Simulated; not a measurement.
# 7Li NMR of paramagnetic LiMnF4

How far does Mn shift the 7Li and 19F resonances of LiMnF4 at 340 K?

Main program and level: unnamed code; DFT, r2SCAN, plane-wave PAW, default files (PAW set soft_2), collinear spin, scalar-relativistic.

## 1. The starting structure

It takes space group Cmcm (No. 63, orthorhombic). The conventional cell has a = 5.916 Å, b = 8.167 Å, c = 6.432 Å, α = 90.00°, β = 90.00°, γ = 90.00°. Nearest to Mn lie 6 F at 1.79 to 2.06 Å. Nearest to F lie 1 Li at 1.94 Å and 2 Mn at 2.06 Å. F has 1 Mn at 1.79 Å and 1 Li at 1.86 Å nearest. Nearest to Li lie 4 F at 1.86 to 1.94 Å. Farther neighbours and most contacts between anions are not listed.

Coordinates:

```cif
data_structure
_symmetry_space_group_name_H-M 'Cmcm'
_symmetry_Int_Tables_number 63
_cell_length_a 5.9159
_cell_length_b 8.1669
_cell_length_c 6.4315
_cell_angle_alpha 90.000
_cell_angle_beta 90.000
_cell_angle_gamma 90.000
_cell_volume 310.74
loop_
_atom_site_label
_atom_site_type_symbol
_atom_site_symmetry_multiplicity
_atom_site_Wyckoff_symbol
_atom_site_fract_x
_atom_site_fract_y
_atom_site_fract_z
_atom_site_occupancy
Mn1 Mn 4 a 0.00000 0.00000 0.50000 1
F1 F 8 g 0.78326 0.01766 0.75000 1
F2 F 8 f 0.50000 0.71857 0.47495 1
Li1 Li 4 c 0.50000 0.13803 0.75000 1
```

The cell is a computed entry of the Materials Project; it need not be the form that is stable at ambient conditions. The atoms were relaxed beforehand at this level of theory at fixed cell, with all moments parallel.

## 2. The ferromagnetic state

The hyperfine field is read from the state with all Mn moments parallel, which stands for the saturated paramagnet.

Input file input.yaml:

```yaml
crystal:
  lattice:
    - [2.957944, -4.083456, 0.0]
    - [2.957944, 4.083456, 0.0]
    - [0.0, 0.0, 6.431503]
  atoms:
    - { symbol: Mn, position: [0.0, 0.0, 0.5], spin: 4.0 }
    - { symbol: Mn, position: [0.0, 0.0, 0.0], spin: 4.0 }
    - { symbol: F, position: [0.7655948546, 0.80091913, 0.75] }
    - { symbol: F, position: [0.80091913, 0.7655948546, 0.25] }
    - { symbol: F, position: [0.7814345043, 0.2185654957, 0.4749474438] }
    - { symbol: F, position: [0.2185654957, 0.7814345043, 0.9749474438] }
    - { symbol: F, position: [0.7814345043, 0.2185654957, 0.0250525562] }
    - { symbol: F, position: [0.2185654957, 0.7814345043, 0.5250525562] }
    - { symbol: F, position: [0.2344051454, 0.19908087, 0.25] }
    - { symbol: F, position: [0.19908087, 0.2344051454, 0.75] }
    - { symbol: Li, position: [0.3619659165, 0.6380340835, 0.75] }
    - { symbol: Li, position: [0.6380340835, 0.3619659165, 0.25] }
magnetization:
  spin_polarized: true
kpoints:
  mp_grid: { grid: [4, 4, 3] }
scf:
  lower_state_search: "off"
  occupations: { method: fermi_dirac, width: 0.02 }
hamiltonian:
  xc: r2scan
output:
  efg:
    contact_densities: true
    quadrupole_moments_barn: { Mn: 0.33, Li: -0.0401 }
  forces: false
  write_density: true
  write_potential: true
  elf: true
  volumetric_format: npy
```

Started as:

```bash
> dft run input.yaml --threads 4 --pin off --max-ram 8192MiB --backend cpu --events-out ev --progress --plain --runs-dir out
```

Numbers of over 12 decimals in the logs are rounded to 6 here.

The log of the run:

```text
[a pick of lines, long numbers rounded; other set-up, energy and force rows are left out]
Functional definition: r2SCAN
Crystal: 12 atoms, lattice volume = 155.368 Å³
Basis set: ecut = 500 eV, 3939 PW (Γ), exchange–correlation on 160×160×192 points (64 copies of the dense FFT grid, shifted against one another)
Symmetry: 8 space group operations
Magnetic group: BNS 63.457 (UNI 555), of the structure as read, at distance tolerance 5.4e-5 Å
k-points: 14 of 48
Functional: x = r2scan, c = r2scan; τ floored in thin density (d = 2e-4 eV/Å³)
SCF iter   1: F=-14232.745006 eV  HF=-14749.175228 eV  |F-HF|=5.16e2  |Δ(HF+E_count)|=         —  Δρ=4.08e-1 (↑1.73e-1 ↓4.08e-1)  dr2=5.47e2  dr2_τ=1.91e0  dr2_m=2.19e1  M=3.834 μB ∫|m|=3.918 μB  β_m=0.30  ethr=3.10e-3  ⟨swp⟩=6.2  Hψ=7089  notcnv=0  defer=6
preconditioner: auto → Kerker (q_TF=auto, 2.500 Å⁻¹)  [metal: Δε(μ)=0.011 eV  Ē_g=15.663 eV  σ=0.020 eV  W_gap=0.14  n_scr=40 (ndim 8)  ℏωp=25.3 eV  f_vac=0.125  D(μ)=16.36/eV (n_scr^D=216)]
SCF iter   2: F=-14691.322999 eV  HF=-14709.640504 eV  |F-HF|=1.83e1  |Δ(HF+E_count)|=    3.95e1  Δρ=8.96e-2 (↑8.55e-2 ↓8.96e-2)  dr2=2.46e1  dr2_τ=1.76e0  dr2_m=1.08e0  M=8.000 μB ∫|m|=8.145 μB  β_m=0.30  ethr=3.10e-3  ⟨swp⟩=4.2  Hψ=5514  notcnv=0  defer=162  κ⁻¹=1.0e0(r=1)
preconditioner: auto → Resta (q_TF=auto, 2.500 Å⁻¹)  ε∞=3.8  [insulator: Δε(μ)=0.255 eV  Ē_g=13.251 eV  σ=0.020 eV  W_gap=0.99  n_scr=40 (ndim 8)  ℏωp=22.3 eV  f_vac=0.097  D(μ)=0.01/eV (n_scr^D=0)  ε∞_Penn≈3.8]
SCF iter   3: F=-14703.530869 eV  HF=-14707.055672 eV  |F-HF|=3.52e0  |Δ(HF+E_count)|=    2.58e0  Δρ=5.25e-2 (↑4.42e-2 ↓5.25e-2)  dr2=7.00e0  dr2_τ=1.96e-1  dr2_m=6.37e-1  M=8.000 μB ∫|m|=8.176 μB  β_m=1.20  ethr=3.10e-3  ⟨swp⟩=3.5  Hψ=3864  notcnv=0  defer=193
SCF iter   4: F=-14707.432017 eV  HF=-14706.434518 eV  |F-HF|=9.97e-1  |Δ(HF+E_count)|=   6.21e-1  Δρ=1.92e-2 (↑1.81e-2 ↓1.92e-2)  dr2=1.28e0  dr2_τ=4.26e-2  dr2_m=1.82e-2  M=8.000 μB ∫|m|=8.217 μB  β_m=1.20  ethr=3.10e-3  ⟨swp⟩=3.0  Hψ=3819  notcnv=0  defer=214  κ⁻¹=1.0e0(r=1)
SCF iter   5: F=-14707.859107 eV  HF=-14707.449766 eV  |F-HF|=4.09e-1  |Δ(HF+E_count)|=    1.02e0  Δρ=1.01e-2 (↑9.91e-3 ↓1.01e-2)  dr2=4.90e-1  dr2_τ=7.78e-3  dr2_m=7.00e-3  M=8.000 μB ∫|m|=8.242 μB  β_m=1.20  ethr=1.40e-3  ⟨swp⟩=3.0  Hψ=3565  notcnv=0  defer=223  κ⁻¹=5.3e-2(r=2)
SCF iter   6: F=-14707.990031 eV  HF=-14707.794763 eV  |F-HF|=1.95e-1  |Δ(HF+E_count)|=   3.45e-1  Δρ=6.71e-3 (↑6.71e-3 ↓6.14e-3)  dr2=2.20e-1  dr2_τ=2.97e-3  dr2_m=1.68e-3  M=8.000 μB ∫|m|=8.241 μB  β_m=1.20  ethr=5.33e-4  ⟨swp⟩=2.8  Hψ=2778  notcnv=0  defer=223  κ⁻¹=2.2e-2(r=3)
SCF iter   7: F=-14708.039677 eV  HF=-14708.044852 eV  |F-HF|=5.18e-3  |Δ(HF+E_count)|=   2.50e-1  Δρ=2.53e-3 (↑2.53e-3 ↓2.34e-3)  dr2=3.72e-2  dr2_τ=4.43e-4  dr2_m=1.22e-4  M=8.000 μB ∫|m|=8.226 μB  β_m=1.20  ethr=2.39e-4  ⟨swp⟩=3.0  Hψ=3452  notcnv=0  defer=223  κ⁻¹=2.4e-3(r=4)
SCF iter   8: F=-14708.041798 eV  HF=-14708.040810 eV  |F-HF|=9.88e-4  |Δ(HF+E_count)|=   4.04e-3  Δρ=1.73e-3 (↑1.73e-3 ↓1.63e-3)  dr2=1.34e-2  dr2_τ=2.46e-4  dr2_m=5.13e-5  M=8.000 μB ∫|m|=8.222 μB  β_m=1.20  ethr=4.04e-5  ⟨swp⟩=2.0  Hψ=1960  notcnv=0  defer=226  κ⁻¹=6.4e-4(r=5)
SCF iter   9: F=-14708.045280 eV  HF=-14708.041427 eV  |F-HF|=3.85e-3  |Δ(HF+E_count)|=   6.18e-4  Δρ=6.35e-4 (↑6.35e-4 ↓5.84e-4)  dr2=1.46e-3  dr2_τ=3.54e-5  dr2_m=1.83e-5  M=8.000 μB ∫|m|=8.221 μB  β_m=1.20  ethr=1.45e-5  ⟨swp⟩=3.0  Hψ=3066  notcnv=0  defer=226  κ⁻¹=8.3e-5(r=6)
SCF iter  10: F=-14708.045635 eV  HF=-14708.044155 eV  |F-HF|=1.48e-3  |Δ(HF+E_count)|=   2.73e-3  Δρ=4.69e-4 (↑4.69e-4 ↓4.49e-4)  dr2=8.28e-4  dr2_τ=1.55e-5  dr2_m=2.07e-6  M=8.000 μB ∫|m|=8.222 μB  β_m=1.20  ethr=1.59e-6  ⟨swp⟩=2.0  Hψ=3129  notcnv=0  defer=226  κ⁻¹=4.0e-5(r=7)
SCF iter  11: F=-14708.045741 eV  HF=-14708.045366 eV  |F-HF|=3.75e-4  |Δ(HF+E_count)|=   1.21e-3  Δρ=2.97e-4 (↑2.97e-4 ↓2.67e-4)  dr2=3.09e-4  dr2_τ=6.21e-6  dr2_m=7.66e-7  M=8.000 μB ∫|m|=8.223 μB  β_m=1.20  ethr=9.00e-7  ⟨swp⟩=2.1  Hψ=3005  notcnv=0  defer=226  κ⁻¹=6.6e-6(r=8)
SCF iter  12: F=-14708.045785 eV  HF=-14708.045753 eV  |F-HF|=3.19e-5  |Δ(HF+E_count)|=   3.87e-4  Δρ=8.18e-5 (↑8.18e-5 ↓7.06e-5)  dr2=2.33e-5  dr2_τ=4.45e-7  dr2_m=5.79e-7  M=8.000 μB ∫|m|=8.223 μB  β_m=1.20  ethr=3.36e-7  ⟨swp⟩=2.0  Hψ=3100  notcnv=0  defer=226  κ⁻¹=1.8e-5(r=8)
SCF iter  13: F=-14708.045942 eV  HF=-14708.045907 eV  |F-HF|=3.49e-5  |Δ(HF+E_count)|=   1.54e-4  Δρ=6.19e-5 (↑6.19e-5 ↓5.79e-5)  dr2=1.15e-5  dr2_τ=2.35e-7  dr2_m=5.07e-8  M=8.000 μB ∫|m|=8.223 μB  β_m=1.20  ethr=2.53e-8  ⟨swp⟩=1.5  Hψ=2094  notcnv=0  defer=226  κ⁻¹=6.2e-6(r=8)
SCF iter  14: F=-14708.045945 eV  HF=-14708.045939 eV  |F-HF|=5.82e-6  |Δ(HF+E_count)|=   3.24e-5  Δρ=2.52e-5 (↑2.52e-5 ↓2.20e-5)  dr2=1.93e-6  dr2_τ=4.52e-8  dr2_m=2.04e-8  M=8.000 μB ∫|m|=8.223 μB  β_m=1.20  ethr=1.25e-8  ⟨swp⟩=2.1  Hψ=2617  notcnv=0  defer=226  κ⁻¹=2.1e-6(r=8)
SCF iter  15: F=-14708.045946 eV  HF=-14708.045946 eV  |F-HF|=4.21e-7  |Δ(HF+E_count)|=   6.11e-6  Δρ=1.06e-5 (↑1.05e-5 ↓1.06e-5)  dr2=4.45e-7  dr2_τ=1.00e-8  dr2_m=7.72e-9  M=8.000 μB ∫|m|=8.223 μB  β_m=1.20  ethr=2.10e-9  ⟨swp⟩=2.0  Hψ=2698  notcnv=0  defer=226  κ⁻¹=1.1e-5(r=8)
SCF iter  16: F=-14708.045946 eV  HF=-14708.045946 eV  |F-HF|=1.91e-7  |Δ(HF+E_count)|=   2.77e-7  Δρ=5.75e-6 (↑5.69e-6 ↓5.75e-6)  dr2=9.21e-8  dr2_τ=2.29e-9  dr2_m=5.61e-10  M=8.000 μB ∫|m|=8.223 μB  β_m=1.20  ethr=1.09e-10  ⟨swp⟩=9.3  Hψ=7796  notcnv=0  κ⁻¹=4.7e-6(r=8)
SCF iter  17: F=-14708.045946 eV  HF=-14708.045946 eV  |F-HF|=1.80e-9  |Δ(HF+E_count)|=   2.16e-7  Δρ=2.65e-6 (↑2.50e-6 ↓2.65e-6)  dr2=3.34e-8  dr2_τ=7.49e-10  dr2_m=3.55e-10  M=8.000 μB ∫|m|=8.223 μB  β_m=1.20  ethr=1.00e-10  ⟨swp⟩=3.8  Hψ=4093  notcnv=0  κ⁻¹=1.4e-5(r=8)
SCF iter  18: F=-14708.045946 eV  HF=-14708.045946 eV  |F-HF|=7.90e-9  |Δ(HF+E_count)|=   1.01e-8  Δρ=1.22e-6 (↑1.18e-6 ↓1.22e-6)  dr2=4.78e-9  dr2_τ=1.30e-10  dr2_m=8.30e-11  M=8.000 μB ∫|m|=8.223 μB  ethr=3.63e-11  ⟨swp⟩=4.0  Hψ=5259  notcnv=0
SCF 1 converged in 18 iterations: F = -14708.045946 eV  dr2 = 4.78e-9
SCF converged after 18 iterations
Magnetization: 8.0000 μB (50.0000 up, 42.0000 down)
Absolute magnetization: 8.2376 μB (∫|ρ↑−ρ↓|, with the PAW one-centre terms)
Per-site moments (μB) at R_I (Å): [(3.195690, 0.739308), (3.195690, 0.739308), (0.057440, 0.801402), (0.057440, 0.801402), (0.028661, 0.739308), (0.028661, 0.739308), (0.028661, 0.739308), (0.028661, 0.739308), (0.057440, 0.801402), (0.057440, 0.801402), (0.00083111, 0.767810), (0.00083111, 0.767810)]
Free energy (F): -14708.045946 eV
Fermi energy:    2.813125 eV
--- PAW observables at the nuclei: V_zz in 10²¹ V/m², potentials from the cell's mean, atoms counted from 1 ---
  atom   1  Mn V_zz =    +2.093892   η = 0.0174   by run symmetry: allowed   C_q = +16.7079 MHz
            electrostatic potential = -3020.520879 V   contact ρ = 87697.814918 e/Å³   contact ρ_s (e/Å³): all electrons -3.390051, valence +5.417051
  atom   2  Mn V_zz =    +2.093892   η = 0.0174   by run symmetry: allowed   C_q = +16.7079 MHz
            electrostatic potential = -3020.520879 V   contact ρ = 87697.814918 e/Å³   contact ρ_s (e/Å³): all electrons -3.390051, valence +5.417051
  atom   3  F  V_zz =    -8.305619   η = 0.4538   by run symmetry: allowed
            electrostatic potential = -734.059386 V   contact ρ = 3120.015215 e/Å³   contact ρ_s (e/Å³): all electrons +0.775488, valence +0.941900
  atom   4  F  V_zz =    -8.305619   η = 0.4538   by run symmetry: allowed
            electrostatic potential = -734.059386 V   contact ρ = 3120.015215 e/Å³   contact ρ_s (e/Å³): all electrons +0.775488, valence +0.941900
  atom   5  F  V_zz =   +12.029390   η = 0.0561   by run symmetry: allowed
            electrostatic potential = -734.322744 V   contact ρ = 3120.270290 e/Å³   contact ρ_s (e/Å³): all electrons +0.121657, valence +0.202875
  atom   6  F  V_zz =   +12.029390   η = 0.0561   by run symmetry: allowed
            electrostatic potential = -734.322744 V   contact ρ = 3120.270290 e/Å³   contact ρ_s (e/Å³): all electrons +0.121657, valence +0.202875
  atom   7  F  V_zz =   +12.029390   η = 0.0561   by run symmetry: allowed
            electrostatic potential = -734.322744 V   contact ρ = 3120.270290 e/Å³   contact ρ_s (e/Å³): all electrons +0.121657, valence +0.202875
  atom   8  F  V_zz =   +12.029390   η = 0.0561   by run symmetry: allowed
            electrostatic potential = -734.322744 V   contact ρ = 3120.270290 e/Å³   contact ρ_s (e/Å³): all electrons +0.121657, valence +0.202875
  atom   9  F  V_zz =    -8.305619   η = 0.4538   by run symmetry: allowed
            electrostatic potential = -734.059386 V   contact ρ = 3120.015215 e/Å³   contact ρ_s (e/Å³): all electrons +0.775488, valence +0.941900
  atom  10  F  V_zz =    -8.305619   η = 0.4538   by run symmetry: allowed
            electrostatic potential = -734.059386 V   contact ρ = 3120.015215 e/Å³   contact ρ_s (e/Å³): all electrons +0.775488, valence +0.941900
  atom  11  Li V_zz =    +0.046146   η = 0.4756   by run symmetry: allowed   C_q = -0.0447 MHz
            electrostatic potential = -166.663407 V   contact ρ = 94.043897 e/Å³   contact ρ_s (e/Å³): all electrons +0.005357, valence +0.004811
  atom  12  Li V_zz =    +0.046146   η = 0.4756   by run symmetry: allowed   C_q = -0.0447 MHz
            electrostatic potential = -166.663407 V   contact ρ = 94.043897 e/Å³   contact ρ_s (e/Å³): all electrons +0.005357, valence +0.004811
--- Band table (eV; the first three rows and the last of 28) ---
  k-point 0 ↑: bands = ["-82.8356", "-82.8342", "-50.3211", "-50.3130", "-50.3086", "-50.2952", "-50.2332", "-50.2315", "-42.2015", "-42.2012", "-22.0440", "-21.6777", "-21.5830", "-21.5341", "-21.4893", "-21.4537", "-21.2793", "-21.2087", "-4.0964", "-3.9078", "-3.7708", "-3.6004", "-3.5749", "-3.4989", "-3.4876", "-3.1389", "-2.7901", "-2.6744", "-2.6684", "-2.4443", "-2.3850", "-2.3246", "-1.9448", "-1.8277", "-1. [...]
  k-point 1 ↑: bands = ["-82.8352", "-82.8345", "-50.3146", "-50.3119", "-50.3097", "-50.3017", "-50.2328", "-50.2320", "-42.2014", "-42.2013", "-21.9767", "-21.8144", "-21.5229", "-21.5071", "-21.5005", "-21.4633", "-21.2608", "-21.2253", "-3.9439", "-3.8530", "-3.7101", "-3.4774", "-3.4514", "-3.4148", "-3.3298", "-3.2636", "-3.1383", "-3.0727", "-2.9020", "-2.7334", "-2.2867", "-2.0880", "-1.9084", "-1.7138", "-1. [...]
  k-point 2 ↑: bands = ["-82.8356", "-82.8342", "-50.3211", "-50.3130", "-50.3086", "-50.2952", "-50.2333", "-50.2315", "-42.2015", "-42.2012", "-22.0214", "-21.6760", "-21.5604", "-21.5360", "-21.4982", "-21.4481", "-21.3022", "-21.2318", "-4.0139", "-3.8534", "-3.8512", "-3.6084", "-3.5649", "-3.5498", "-3.4246", "-3.0997", "-2.8530", "-2.5937", "-2.5820", "-2.4463", "-2.3532", "-2.3263", "-1.9402", "-1.7933", "-1. [...]
  k-point 13 ↓: bands = ["-77.4474", "-77.4465", "-45.8235", "-45.8223", "-44.5822", "-44.5625", "-44.3504", "-44.3464", "-42.1995", "-42.1994", "-21.7725", "-21.6296", "-21.3826", "-21.3779", "-21.3620", "-21.3591", "-21.2751", "-21.2375", "-3.6992", "-3.5520", "-3.3044", "-3.1042", "-2.8052", "-2.7873", "-2.7116", "-2.6739", "-2.3276", "-2.2818", "-2.0789", "-1.9839", "-1.8513", "-1.6101", "-1.5240", "-1.4677", "-1 [...]
```

Elapsed: 40 s, on 4 threads of Arm Neoverse N1, shared host; peak memory 1 GiB.

The cell holds 8.00 μB on 2 Mn, so S = 2.00. The contact field is B = (2μ₀/3) μB ρ_s, 7.769 T for 1 e/Å³, and A_iso = γB/(2πS) sums over all ions. The valence part leaves out the polarisation of the shells that the files keep in the core (H has none; for Li and Na most or all inner electrons count as valence):

| site | atom | atoms in cell | links to Mn | field (T) | valence part (T) | A_iso (MHz) |
| --- | --- | --- | --- | --- | --- | --- |
| Li | 11 | 2 | 6 Mn through links of 125° (4) and 134° (2) | 0.0416 | 0.0374 | 0.344 |
| F(1) | 3 | 4 | bonded to 2 Mn at 2.06 Å | 6.03 | 7.32 | 121 |
| F(2) | 5 | 4 | bonded to 1 Mn at 1.79 Å | 0.945 | 1.58 | 18.9 |

Spin density in the bc plane of the conventional cell at fractional x = 0.000, with atoms of Mn and F and Li within 0.2 Å of it.

Values in e/Å³, 10 rows by 16 columns, each cell a mean:
```
 2.7  0.4  0.0  0.0  0.0  0.0  0.0  0.0  0.0  0.0  0.0  0.0  0.0  0.0  0.1  1.7
 0.1  0.0  0.0  0.0  0.0  0.0  0.0  0.0  0.0  0.0  0.0  0.0  0.0  0.0  0.0  0.1
 0.0  0.0  0.0  0.0  0.0  0.0  0.0  0.0  0.0  0.0  0.0  0.0  0.0  0.0  0.0  0.0
 0.3  0.1  0.0  0.0  0.0  0.0  0.0  0.0  0.0  0.0  0.0  0.0  0.0  0.0  0.0  0.3
 4.1  0.4  0.0  0.0  0.0  0.0  0.0  0.0  0.0  0.0  0.0  0.0  0.0 -0.1  0.1  2.4
 2.7  0.3  0.0  0.0  0.0  0.0  0.0  0.0  0.0  0.0  0.0  0.0  0.0  0.0  0.1  1.9
 0.1  0.0  0.0  0.0  0.0  0.0  0.0  0.0  0.0  0.0  0.0  0.0  0.0  0.0  0.0  0.1
 0.0  0.0  0.0  0.0  0.0  0.0  0.0  0.0  0.0  0.0  0.0  0.0  0.0  0.0  0.0  0.0
 0.3  0.1  0.0  0.0  0.0  0.0  0.0  0.0  0.0  0.0  0.0  0.0  0.0  0.0  0.0  0.2
 4.0  0.3  0.0  0.0  0.0  0.0  0.0  0.0  0.0  0.0  0.0  0.0  0.1  0.0  0.1  2.6
```
Columns run along b (8.2 Å), rows up along c (6.4 Å), edges of the conventional cell, whose origin can differ from the input's. Atoms in or near the plane, at fractional coordinates: Mn at (0.00, 0.50), Mn at (0.00, 0.00), F at (0.22, 0.47), F at (0.78, 0.97), F at (0.22, 0.03), F at (0.78, 0.53), Li at (0.64, 0.75), Li at (0.36, 0.25).

[end of part 1 of 2]

[Logs are printed without paths, hosts, clocks, repeated set-up lines and the standing remarks that a program may print on its own settings, such as how far it seeks lower states.]

[Hosts, paths, dates, database ids (printed as entryN), source tags and the programs' standing remarks are cut or masked in the printed files.]
